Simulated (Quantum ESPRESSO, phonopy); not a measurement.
# Li: pressure against volume, fitted and tested on a withheld row

System: Li, 1 Li in the cell, space group Im-3m. From the study “Li (Im-3m): a volume series of phonon spectra”.

Method: DFT PBEsol, scalar-relativistic, plane waves, GBRV ultrasoft pseudopotentials (Quantum ESPRESSO 7.5). Settings shared by all rows: cutoff 45 Ry. Imaginary modes appear at V/V0 = 0.98, 1, 1.02, 1.04, 1.06 and 1.085, so too few stable volumes remain for a free-energy fit. The supercell is small, so only a few wavevectors are exact. In a metal soft modes also hang on the k-mesh and the smearing, which were not converged here.

Computed values, one withheld:

```csv
volume (Å³/atom),pressure (GPa)
19.859,0.273
20.265,-0.013
20.67,?
21.075,-0.516
21.48,-0.737
21.987,-0.988
```

**Question.** What pressure should the row at volume = 20.67 Å³/atom hold? Fit a suitable law to the other rows.

**Law.** The bulk modulus is B = −dP/d ln V, and it changes with volume, so the pressure is fitted as a parabola in u = ln(V/21.075). In symbols, P = c0 + c1 u + c2 u², with pressure in GPa.

**Fit.** Least squares on 5 rows gives c0 = -0.51606, c1 = -12.0248 and c2 = 20.9946.

```csv
volume (Å³/atom),u,computed,fit,computed − fit
19.859,-0.05943,0.273,0.2727,0.0003
20.265,-0.039192,-0.013,-0.0125,-0.0005
21.075,0,-0.516,-0.5161,0.0001
21.48,0.019035,-0.737,-0.7373,0.0003
21.987,0.042364,-0.988,-0.9878,-0.0002
```

At V = 21.075, where u = 0, the slope gives B = −dP/d ln V = 12 GPa. The fit crosses zero pressure at u = -0.0401, V = 20.25 Å³/atom.

**Prediction.** At volume = 20.67 Å³/atom, u = -0.019404, so the law predicts -0.2748 GPa. The computed value is -0.276 GPa, 0.0012 below the prediction (0.4 % of it). The row lies between fitted rows, so this is an interpolation. The miss is 3.9 times the rms residual of the fit, 0.0003.

Measured cost of this study's runs, whether or not they are used above (Quantum ESPRESSO's pw.x, PBEsol, Li, cutoff 45 Ry), all on 8 MPI ranks of Arm Neoverse V2, shared host:

| run | atoms | k-mesh | supercell | runs | wall time |
| --- | --- | --- | --- | --- | --- |
| SCF | 1 | 8×8×8 | – | 1 | 1.1 s |
| cell relaxation | 1 | 14×14×14 | – | 1 | 5.8 s |
| SCF | 1 | 16×16×16 | – | 6 | 2.2 to 2.4 s each |
| SCF | 27 in the unit cell | 5×5×5 | 3×3×3 | 2 | 1.8 to 2 min each |
| SCF | 27 in the unit cell | 4×4×4 | 3×3×3 | 4 | 81 to 93 s each |

[Logs are printed without paths, hosts, clocks, repeated set-up lines and the standing remarks that a program may print on its own settings, such as how far it seeks lower states.]

[Hosts, paths, dates, database ids (printed as entryN), source tags and the programs' standing remarks are cut or masked in the printed files.]

[A step with changed settings may run another functional than the one named; its input shows which.]
